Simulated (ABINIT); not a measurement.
TiO2 (P1), treated twice.

The cell holds 9 atoms: 3 Ti and 6 O. Its edges and angles: a = 2.968 Å, b = 4.708 Å, c = 7.241 Å, α = 88.1°, β = 78.2°, γ = 90.0°.

```
Ti O
1.0
     2.96826    0.00000    0.00000
     0.00021    4.70761    0.00000
     1.48357    0.24235    7.08346
Ti O
3 6
Direct
  0.66171 0.52047 0.68450
  0.34464 0.48026 0.31696
  0.00337 0.00039 0.00070
  0.56803 0.81530 0.87283
  0.22941 0.70301 0.54951
  0.90650 0.69184 0.19517
  0.10124 0.30895 0.80624
  0.77793 0.29773 0.45188
  0.44004 0.18544 0.12854
```

The cell and positions are those that the Materials Project relaxed with its own functionals (PBE, PBE+U or r2SCAN), kept fixed. This is not the form that TiO2 usually takes at ambient conditions.

The first (ABINIT, G0W0 on LDA, norm-conserving files, 4×2×2 mesh, 86 bands, screening to 50.3 eV, Godby-Needs plasmon pole) moved the gap on the mesh from 2.27 eV to 4.22 eV.

**Question.** What gap does the second give (ABINIT, G0W0 on LDA, norm-conserving files, 4×2×2 mesh, 222 bands, screening to 120.8 eV, Godby-Needs plasmon pole)?

3.93 eV, that is −0.29 eV from the first. More bands and a higher cutoff deepen the correlation part, unequally for the two edges.

A denser mesh or path gives a starting gap of 2.21 eV: the GW mesh misses a band edge, so its gaps are not the fundamental one.

The 4×2×2 mesh is coarse for this cell, which bears on the long-range parts of exchange and screening.

Measured cost of this study's runs, whether or not they are used above (ABINIT, LDA, TiO2, 9 atoms, cutoff 38 Ha), all on 4 MPI ranks of Arm Neoverse V1, shared host:

| run | k-mesh | bands | screening cutoff | frequencies | wall time |
| --- | --- | --- | --- | --- | --- |
| SCF | 6×4×2 | – | – | – | 2.8 min |
| states at fixed density | 4×2×2 | 479 | – | – | 16 min |
| screening | 4×2×2 | 86 | 1.9 Ha | plasmon pole | 88 s |
| G0W0 self-energy | 4×2×2 | 86 | 1.9 Ha | plasmon pole | 17 s |
| screening | 4×2×2 | 222 | 4.4 Ha | plasmon pole | 7.3 min |
| G0W0 self-energy | 4×2×2 | 222 | 4.4 Ha | plasmon pole | 1.9 min |

Each time is that of one step. Some steps read the files of earlier runs, which need not all be listed here.

[Paths, hosts, dates, memory and timing lines, banners, echoed tables and standing remarks are left out of the program output.]

[Logs are printed without paths, hosts, clocks, repeated set-up lines and the standing remarks that a program may print on its own settings, such as how far it seeks lower states.]

[Runs of the session that timed out or met a known fault of the program may be left out.]

[Hosts, paths, dates, database ids (printed as entryN), source tags and the programs' standing remarks are cut or masked in the printed files.]

[G0W0 gaps are taken among the corrected bands and points alone; a level outside them can change the order at an edge.]

[Where the unnamed code stands beside ABINIT at settings called matched, ABINIT's density can come from a denser mesh and the files from another edition; pairs whose starting gaps differed by over 0.03 eV were left out, so agreement reads better than it is.]
